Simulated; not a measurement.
# LiF (Fm-3m): how ε∞ follows the gap

The empty bands of LiF (Fm-3m) are shifted up rigidly by Δ, and ε∞ is computed for each shift.

It takes space group Fm-3m (No. 225, cubic). Conventional cell: a = 4.028 Å, b = 4.028 Å, c = 4.028 Å, α = 90.00°, β = 90.00°, γ = 90.00°. F on site b is surrounded by 6 Li at 2.01 Å. Li on site a is surrounded by 6 F at 2.01 Å.

Method: PBE, independent particles, k-mesh 10×10×10 with interpolation inside its cells, Gaussian parameter 0.1 eV.

Launch of the response step: `dft run input.yaml --threads 4 --pin off --max-ram 8192MiB --backend cpu --events-out ev --progress --plain --runs-dir out`. The series took 11 s in all, on 4 threads of Intel(R) Xeon(R) Platinum 8488C (Sapphire Rapids), with other jobs on the host.

```tsv
Δ (eV)	ε∞
0.00	?
0.40	2.061
0.80	2.037
1.20	2.014
1.60	1.993
2.00	1.972
```

With one effective transition at E₀ and fixed dipole strength, ε∞ − 1 = A/(E₀ + Δ), so 1/(ε∞ − 1) is linear in Δ.

Working, on the rows shown:

| x = Δ (eV) | y = 1/(ε∞ − 1) |
| --- | --- |
| 0.4 | 0.942507 |
| 0.8 | 0.96432 |
| 1.2 | 0.986193 |
| 1.6 | 1.00705 |
| 2 | 1.02881 |

Means: x̄ = 1.2, ȳ = 0.98578. Σ(x − x̄)(y − ȳ) = 0.08613, Σ(x − x̄)² = 1.6. Slope = 0.08613 / 1.6 = 0.05383; intercept = ȳ − slope · x̄ = 0.92118. Turned back into ε∞, the line misses the rows shown by at most 0.00043.

Q: Fill in the last column of the withheld row.

A: At x = 0 the line gives y = 0.92118, that is 2.086. The run gave 2.087, so the extrapolation is off by 0.0014, 1.2 % of the range in the table.

Refitted with all rows, the slope is 0.05427 and the intercept 0.92054. These give E₀ = intercept/slope = 17.0 eV, far above the least direct gap of 9.09 eV: most of the screening comes from transitions well over the edge. Over the first step ε∞ falls by 3 % per eV. Excitons are left out and so are local fields; PBE gaps are as a rule too small.

[Logs are printed without paths, hosts, clocks, repeated set-up lines and the standing remarks that a program may print on its own settings, such as how far it seeks lower states.]
